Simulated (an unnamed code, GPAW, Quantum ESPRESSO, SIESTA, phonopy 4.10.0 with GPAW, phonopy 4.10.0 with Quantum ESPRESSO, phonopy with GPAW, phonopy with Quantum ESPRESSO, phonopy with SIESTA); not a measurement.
## BN (F-43m): phonons from several programs

How far do programs and bases agree on the phonons of BN (F-43m)?

Method: DFT LDA, scalar-relativistic, plane waves, PseudoDojo norm-conserving pseudopotentials (first level), in Quantum ESPRESSO 7.5.

Most raw output is cut from this account.

**1. Set-up**

The structure is cubic, space group F-43m (No. 216). Conventional cell: a = 3.626 Å, b = 3.626 Å, c = 3.626 Å, α = 90.00°, β = 90.00°, γ = 90.00°. B has 4 N at 1.57 Å nearest. Nearest to N lie 4 B at 1.57 Å. Farther neighbours and most contacts between anions are not listed.

As a file:

```
B N
1.0
    -1.81300    0.00000    1.81300
     0.00000    1.81300    1.81300
    -1.81300    1.81300    0.00000
B N
1 1
Direct
  0.00000 0.00000 0.00000
  0.75000 0.75000 0.75000
```

**2. A probe with smearing**

A cheap run with smearing and empty bands tells whether the crystal has a gap, which sets the smearing width and the k meshes later on.

This step: DFT LDA, scalar-relativistic, plane waves, PAW; PAW set soft_1 (unnamed code).

input.yaml reads:

```yaml
crystal:
  lattice:
    - [-1.813001, 0.0, 1.813001]
    - [0.0, 1.813001, 1.813001]
    - [-1.813001, 1.813001, 0.0]
  atoms:
    - { symbol: B, position: [0.0, 0.0, 0.0] }
    - { symbol: "N", position: [0.75, 0.75, 0.75] }
kpoints:
  mp_grid: { grid: [8, 8, 8] }
hamiltonian:
  xc: lda
  pseudopotentials: { kind: paw, paw: { folder: soft_1 }, xc_functional: pbe }
scf:
  occupations: { method: gaussian, width: 0.1 }
output:
  forces: true
  stress: true
  eigenvalues: true
```

Run with:

```bash
$ dft run input.yaml --threads 4 --pin off --max-ram 9216MiB --backend cpu --events-out ev --progress --plain --runs-dir out
```

It took 1 s on 4 threads of Intel Xeon at 2.50GHz (Skylake/Cascade Lake), shared host; peak memory 0.26 GiB; 1.4 s of CPU time.

Numbers from this step:

```
pressure          : -14.39 GPa
gap on the k-mesh : 4.345 eV
volume per atom   : 5.959 Å³
```

A gap of 4.3 eV opens on this mesh, so the crystal is taken as an insulator; the start stands at -14 GPa.

**3. Relaxing the cell, Quantum ESPRESSO LDA**

A level has its own equilibrium cell, which is sought here; levels that aren't relaxed below take the first one's cell. Plane waves with PseudoDojo NC potentials: the basis doesn't move with the atoms and converges with the cutoff.

This step: DFT LDA, scalar-relativistic, plane waves, PseudoDojo norm-conserving pseudopotentials (Quantum ESPRESSO 7.5).

relax.py reads:

```python
import os
import numpy as np
from ase.io import read, write
from ase.calculators.espresso import Espresso, EspressoProfile
from ase.constraints import FixSymmetry
from ase.optimize import BFGS
from ase.filters import FrechetCellFilter

def calculator(label):
    return Espresso(profile=EspressoProfile(command='mpirun -n 4 pw.x -nk 4', pseudo_dir=os.path.abspath('pseudo')), directory=label,
                    pseudopotentials={'B': 'B.upf', 'N': 'N.upf'}, kpts=(10, 10, 10),
                    input_data=dict(ecutwfc=88.0, ecutrho=352.0, occupations='smearing', smearing='gaussian', degauss=0.002, conv_thr=1e-10,
                                    mixing_beta=0.7, electron_maxstep=200, tprnfor=True, tstress=True))

atoms = read('POSCAR')
atoms.set_constraint(FixSymmetry(atoms, symprec=1e-3))
atoms.calc = calculator('relax')
opt = BFGS(FrechetCellFilter(atoms), trajectory='relax.traj')
if not opt.run(fmax=0.002, steps=80):
    raise RuntimeError('relaxation not converged')
print('cell', atoms.cell.cellpar().round(4), 'volume per atom', round(atoms.get_volume() / len(atoms), 4))
```

POSCAR reads:

```
B  N 
 1.0000000000000000
    -1.8130010000000001    0.0000000000000000    1.8130010000000001
     0.0000000000000000    1.8130010000000001    1.8130010000000001
    -1.8130010000000001    1.8130010000000001    0.0000000000000000
 B   N  
   1   1
Direct
 -0.0000000000000000  0.0000000000000000 -0.0000000000000000
  0.7499999999999999  0.7499999999999999  0.7500000000000001
```

Run with:

```bash
$ python relax.py
```

Relaxation path:

```csv
step,energy less that of the first step (eV),volume (Å³)
1,0.0000,11.92
2,-0.0098,11.79
3,-0.0193,11.48
4,-0.0193,11.48
```

```csv
"conventional cell, symmetrised",before,after,change
a (Å),3.626,3.581,-1.2 %
b (Å),3.626,3.581,-1.2 %
c (Å),3.626,3.581,-1.2 %
volume (Å³/atom),5.96,5.74,-3.6 %
```

Final coordinates:

```
B N
1.0
    -1.79074    0.00000    1.79074
     0.00000    1.79074    1.79074
    -1.79074    1.79074    0.00000
B N
1 1
Direct
  0.00000 0.00000 0.00000
  0.75000 0.75000 0.75000
```

Worked out from the results:

```yaml
volume_per_atom: 5.742 Å³
```

The cutoff is raised for this step, since the stress converges more slowly than the forces and a low one would shrink the cell.

**4. Displaced cells, Quantum ESPRESSO LDA (own cell)**

Moving one atom of a 2×2×2 supercell by 0.02 Å and reading all forces gives a row of force constants; symmetry keeps the number of cells small.

forces.py reads:

```python
import os
import numpy as np
from ase.io import read, write
from ase.calculators.espresso import Espresso, EspressoProfile
from glob import glob

def calculator(label):
    return Espresso(profile=EspressoProfile(command='mpirun -n 4 pw.x -nk 4', pseudo_dir=os.path.abspath('pseudo')), directory=label,
                    pseudopotentials={'B': 'B.upf', 'N': 'N.upf'}, kpts=(5, 5, 5),
                    input_data=dict(ecutwfc=72.0, ecutrho=288.0, occupations='smearing', smearing='gaussian', degauss=0.002, conv_thr=1e-10,
                                    mixing_beta=0.7, electron_maxstep=200, tprnfor=True, tstress=False))

forces = []
for name in sorted(glob('POSCAR-*')):
    atoms = read(name, format='vasp')
    atoms.calc = calculator(name.replace('POSCAR', 'disp'))
    forces.append(atoms.get_forces())
    print(name, 'energy', round(atoms.get_potential_energy(), 6), 'eV  largest force', round(float(abs(forces[-1]).max()), 5), 'eV/A', flush=True)
np.save('forces.npy', np.array(forces))
```

POSCAR reads:

```
B  N 
 1.0000000000000000
    -1.7907433999999995    0.0000000000000000    1.7907433999999993
     0.0000000000000000    1.7907433999999998    1.7907433999999993
    -1.7907433999999998    1.7907434000000002    0.0000000000000000
 B   N  
   1   1
Direct
 -0.0000000000000000  0.0000000000000000 -0.0000000000000000
  0.7500000000000002  0.7500000000000002  0.7499999999999998
```

displace.py reads:

```python
import phonopy
from phonopy.interface.calculator import read_crystal_structure, write_supercells_with_displacements

cell, info = read_crystal_structure('POSCAR', interface_mode='vasp')
ph = phonopy.Phonopy(cell, supercell_matrix=[2, 2, 2], primitive_matrix='P')
ph.generate_displacements(distance=0.02)
write_supercells_with_displacements('vasp', ph.supercell, ph.supercells_with_displacements)
ph.save('phonopy_disp.yaml')
print(len(ph.supercells_with_displacements), 'displaced supercells of', len(ph.supercell), 'atoms')
```

Run with:

```bash
$ python displace.py
$ python forces.py
```

Hardware: 4 MPI ranks.

The largest force components lie between 0.49 and 0.53 eV/Å.

**5. Force constants by phonopy, Quantum ESPRESSO LDA (own cell)**

Forces over shifts give the constants, symmetry fills in the rest, and the drift of the forces is removed so that the acoustic modes vanish at Γ. Only wavevectors that fit the supercell are exact.

phonons.py reads:

```python
import numpy as np
import phonopy

ph = phonopy.load('phonopy_disp.yaml', produce_fc=False, is_nac=False)
f = np.load('forces.npy')
ph.forces = f - f.mean(axis=1, keepdims=True)
ph.produce_force_constants()
ph.symmetrize_force_constants()
ph.run_mesh([2, 2, 2], is_gamma_center=True)
for q, w, x in zip(ph.mesh.qpoints, ph.mesh.weights, ph.mesh.frequencies):
    print('q', np.round(q, 4), 'weight', w, 'THz', np.round(x, 3))
ph.run_mesh([15, 15, 15], is_gamma_center=True)
ph.run_thermal_properties(temperatures=[100, 300], cutoff_frequency=0.05)
for t, F, S, C in zip(*ph.thermal_properties.thermal_properties):
    print(f'T {t:.0f} K  F {F:.3f} kJ/mol  S {S:.3f} J/K/mol  Cv {C:.3f} J/K/mol')
```

Run with:

```bash
$ python phonons.py
```

Worked out from the results:

```yaml
share_of_modes_beyond_3i_cm_minus1_on_the_dense_interpolated_mesh: 0
lowest_frequency_on_the_path: 0 cm⁻¹
highest_optical_zone_centre_mode_no_lo_to_term: 1069 cm⁻¹
lowest_optical_zone_centre_mode: 1069 cm⁻¹
lowest_mode_on_the_q_mesh_acoustic_ones_at_the_zone_centre_apart: 488.7 cm⁻¹
```

No LO-TO term; unit eigenvectors of the mass-weighted matrix. Modes at Γ, with each element's share of the kinetic energy:

```csv
mode,frequency (cm⁻¹),symmetry,B %,N %
1,0.0,T2,44,56
2,0.0,T2,44,56
3,0.0,T2,44,56
4,1069.1,T2,56,44
5,1069.1,T2,56,44
6,1069.1,T2,56,44
```

Displacements in mode 4 (1069.1 cm⁻¹), the largest set to 1:
```
B1   0.00  1.00  0.16
N2   0.00 -0.77 -0.12
```

Frequencies (cm⁻¹) at each irreducible wavevector; negative means imaginary. Frequencies by wavevector:

```csv
q (fractions),star,mode 1,mode 2,mode 3,mode 4,mode 5,mode 6
0 0 0,1,0,0,0,1069,1069,1069
-0.5 0 0,4,488.7,488.7,990.2,1012,1012,1150
-0.5 -0.5 0,3,706.7,706.7,935.3,935.3,1028,1167
```

Phonopy, no LO-TO term. The phonon branches at the labelled points (cm⁻¹):

```csv
point,branch 1,branch 2,branch 3,branch 4,branch 5,branch 6
Γ,0,0,0,1069,1069,1069
halfway,450,450,685,1033,1033,1150
X,707,707,935,935,1028,1167
halfway,692,756,938,941,1018,1149
U,648,855,930,958,994,1114
jump to K,648,855,930,958,994,1114
halfway,379,519,718,1032,1059,1130
Γ,0,0,0,1069,1069,1069
halfway,331,331,659,1046,1046,1136
L,489,489,990,1012,1012,1150
halfway,577,701,967,987,1047,1089
W,768,775,931,993,1020,1056
halfway,735,742,935,958,1011,1131
X,707,707,935,935,1028,1167
```

The phonon density of states has structure finer than the step of the table below, so its rows give means over 25 cm⁻¹, whole bins alone (the curve runs from -10 to 1222 cm⁻¹). Peaks (cm⁻¹: height): B 594.6: 0.00269, 1036.4: 0.0144, 1137.1: 0.011; N 633.3: 0.0036, 935.6: 0.00946, 1036.4: 0.0103, 1137.1: 0.00428.

Phonopy on the run's constants, 21x21x21 mesh, Gaussian sigma 8.8 cm-1. Phonon density of states against wavenumber; means over each step; values in 1/cm⁻¹/cell:

```csv
wavenumber (cm⁻¹),B,N
25,1.6e-7,1.6e-7
50,8.9e-6,1.2e-5
75,3.0e-5,4.2e-5
100,3.4e-5,4.7e-5
125,9.1e-5,1.2e-4
150,1.2e-4,1.5e-4
175,1.1e-4,1.4e-4
200,2.2e-4,2.9e-4
225,2.3e-4,2.9e-4
250,3.3e-4,4.3e-4
275,4.0e-4,5.2e-4
300,4.0e-4,5.2e-4
325,6.4e-4,8.4e-4
350,6.4e-4,8.4e-4
375,8.1e-4,0.00107
400,9.4e-4,0.00123
425,0.00116,0.00154
450,0.00139,0.00184
475,0.00179,0.00237
500,0.00222,0.00296
525,0.00240,0.00320
550,0.00228,0.00303
575,0.00235,0.00313
600,0.00248,0.00331
625,0.00238,0.00318
650,0.00232,0.00312
675,0.00238,0.00322
700,0.00222,0.00307
725,0.00173,0.00254
750,0.00158,0.00253
775,0.00141,0.00243
800,0.00146,0.00263
825,0.00119,0.00227
850,8.9e-4,0.00186
875,8.2e-4,0.00186
900,0.00102,0.00280
925,0.00223,0.00700
950,0.00408,0.00777
975,0.00717,0.00760
1000,0.00965,0.00881
1025,0.0125,0.00956
1050,0.0119,0.00837
1075,0.00568,0.00260
1100,0.00689,0.00199
1125,0.00950,0.00338
1150,0.00809,0.00301
1175,0.00171,5.0e-4
1200,4.8e-5,1.2e-5
```

The lowest mode on the 2×2×2 mesh, acoustic ones at Γ apart, lies at 489 cm⁻¹.

**6. Forces on displaced supercells, GPAW LDA dzp**

Atomic orbitals (dzp) on a grid make a smaller and less complete basis than plane waves.

This step: DFT LDA, scalar-relativistic, numerical atomic orbitals (dzp), GPAW PAW setups (GPAW 26.7.0).

forces.py reads:

```python
import os
import numpy as np
from ase.io import read, write
from gpaw import GPAW, FermiDirac
from glob import glob
from ase.parallel import parprint, world

def calculator(label):
    return GPAW(mode='lcao', basis='dzp', h=0.14, xc='LDA', kpts={'size': (5, 5, 5), 'gamma': True},
                occupations=FermiDirac(0.01), convergence={'density': 1e-7}, maxiter=200, txt=label + '.txt')

forces = []
for name in sorted(glob('POSCAR-*')):
    atoms = read(name, format='vasp')
    atoms.calc = calculator(name.replace('POSCAR', 'disp'))
    forces.append(atoms.get_forces())
    parprint(name, 'energy', round(atoms.get_potential_energy(), 6), 'eV  largest force', round(float(abs(forces[-1]).max()), 5), 'eV/A', flush=True)
if world.rank == 0:
    np.save('forces.npy', np.array(forces))
```

POSCAR is that of step 4.

displace.py is that of step 4.

Run with:

```bash
$ python displace.py
$ mpirun -n 4 gpaw python forces.py
```

Numbers from this step:

```
net force left over, by displaced cell : 0.01239, 0.0508 eV/Å
```

The largest force components lie between 0.52 and 0.59 eV/Å.

**7. From forces to phonons, GPAW LDA dzp**

phonons.py is that of step 5.

Run with:

```bash
$ python phonons.py
```

Numbers from this step:

```yaml
highest_optical_zone_centre_mode_no_lo_to_term: 1120 cm⁻¹
lowest_optical_zone_centre_mode: 1120 cm⁻¹
lowest_mode_on_the_q_mesh_acoustic_ones_at_the_zone_centre_apart: 534.9 cm⁻¹
```

No LO-TO term; unit eigenvectors of the mass-weighted matrix. The modes at Γ (shares of kinetic energy by element, %):

```csv
mode,frequency (cm⁻¹),symmetry,B %,N %
1,0.0,T2,44,56
2,0.0,T2,44,56
3,0.0,T2,44,56
4,1119.6,T2,56,44
5,1119.6,T2,56,44
6,1119.6,T2,56,44
```

Frequencies (cm⁻¹) at each irreducible wavevector; negative means imaginary. Frequencies by wavevector:

```csv
q (fractions),star,mode 1,mode 2,mode 3,mode 4,mode 5,mode 6
0 0 0,1,0,0,0,1120,1120,1120
-0.5 0 0,4,534.9,534.9,1034,1063,1063,1165
-0.5 -0.5 0,3,735,735,988.9,988.9,1069,1186
```

Phonopy, no LO-TO term. Phonon branches along the path, in cm⁻¹:

```csv
point,branch 1,branch 2,branch 3,branch 4,branch 5,branch 6
Γ,0,0,0,1120,1120,1120
halfway,480,480,708,1082,1082,1189
X,735,735,989,989,1069,1186
halfway,722,783,988,995,1061,1170
U,682,881,974,1010,1034,1143
jump to K,682,881,974,1010,1034,1143
halfway,417,550,744,1084,1106,1166
Γ,0,0,0,1120,1120,1120
halfway,365,365,680,1096,1096,1174
L,535,535,1034,1063,1063,1166
halfway,617,736,1012,1036,1089,1112
W,790,814,979,1044,1047,1094
halfway,761,775,986,1004,1057,1153
X,735,735,989,989,1069,1186
```

The phonon density of states has structure finer than the step of the table below, so its rows give means over 50 cm⁻¹, whole bins alone (the curve runs from -10 to 1252 cm⁻¹). Peaks (cm⁻¹: height): B 633.0: 0.0029, 1085.5: 0.0136, 1172.8: 0.0100; N 633.0: 0.00343, 982.3: 0.00867, 1085.5: 0.011, 1172.8: 0.00473.

Phonopy on the run's constants, 21x21x21 mesh, Gaussian sigma 9.0 cm-1. Phonon density of states against wavenumber; means over each step; values in 1/cm⁻¹/cell:

```csv
wavenumber (cm⁻¹),B,N
50,7.3e-6,9.3e-6
100,3.3e-5,4.1e-5
150,9.7e-5,1.2e-4
200,1.4e-4,1.9e-4
250,2.2e-4,2.9e-4
300,3.5e-4,4.5e-4
350,5.7e-4,7.3e-4
400,7.5e-4,9.4e-4
450,0.00106,0.00132
500,0.00156,0.00192
550,0.00247,0.00301
600,0.00257,0.00307
650,0.00267,0.00314
700,0.00265,0.00307
750,0.00213,0.00258
800,0.00166,0.00237
850,0.00137,0.00218
900,8.9e-4,0.00165
950,0.00137,0.00364
1000,0.00426,0.00710
1050,0.0100,0.00928
1100,0.0112,0.00796
1150,0.00861,0.00346
1200,0.00329,0.00151
```

The highest mode goes from 1177 cm⁻¹ in the first level to 1206 cm⁻¹ in the same cell.

**8. The two compared: Quantum ESPRESSO LDA PseudoDojo 72 (own cell) and GPAW LDA dzp**

Modes are matched by rank at each shared wavevector, so modes of unlike symmetry can be paired where their order differs.

Worked out from the results:

| Item | Value |
| --- | --- |
| root-mean-square difference | 43.58 cm⁻¹ |
| largest difference | 53.57 cm⁻¹ |
| root-mean-square difference on the path | 39.1 cm⁻¹ |
| largest difference on the path | 53.6 cm⁻¹ |

The 12 of 15 modes that differ most. Frequencies side by side:

```csv
q (reciprocal lattice),mode,Quantum ESPRESSO LDA PseudoDojo 72 (own cell) (cm⁻¹),GPAW LDA dzp (cm⁻¹)
0 0 0,4,1069,1120
0 0 0,5,1069,1120
0 0 0,6,1069,1120
-0.5 0 0,1,488.7,534.9
-0.5 0 0,2,488.7,534.9
-0.5 0 0,3,990.2,1034
-0.5 0 0,4,1012,1063
-0.5 0 0,5,1012,1063
-0.5 -0.5 0,1,706.7,735
-0.5 -0.5 0,3,935.3,988.9
-0.5 -0.5 0,4,935.3,988.9
-0.5 -0.5 0,5,1028,1069
```

Lines: Quantum ESPRESSO LDA PseudoDojo 72 (own cell). Phonon branches along the path, in cm⁻¹:

(Unchanged from step 5.)

The same for GPAW LDA dzp:

```csv
point,branch 1,branch 2,branch 3,branch 4,branch 5,branch 6
Γ,0,0,0,1120,1120,1120
X,735,735,989,989,1069,1186
U,682,881,974,1010,1034,1143
K,682,881,974,1010,1034,1143
Γ,0,0,0,1120,1120,1120
L,535,535,1034,1063,1063,1166
W,790,814,979,1044,1047,1094
X,735,735,989,989,1069,1186
```

Differences on the mesh leave out the acoustic modes at Γ and count each listed wavevector once.

The largest difference on the solved modes is 53.6 cm⁻¹, 4.6 % of the first level's highest frequency, between 935 and 989 cm⁻¹ as paired by rank.

(Continued in part 2 of 2.)

[Host names and launcher messages were left out of these logs when they were recorded.]

[Logs are printed without paths, hosts, clocks, repeated set-up lines and the standing remarks that a program may print on its own settings, such as how far it seeks lower states.]

[Hosts, paths, dates, database ids (printed as entryN), source tags and the programs' standing remarks are cut or masked in the printed files.]
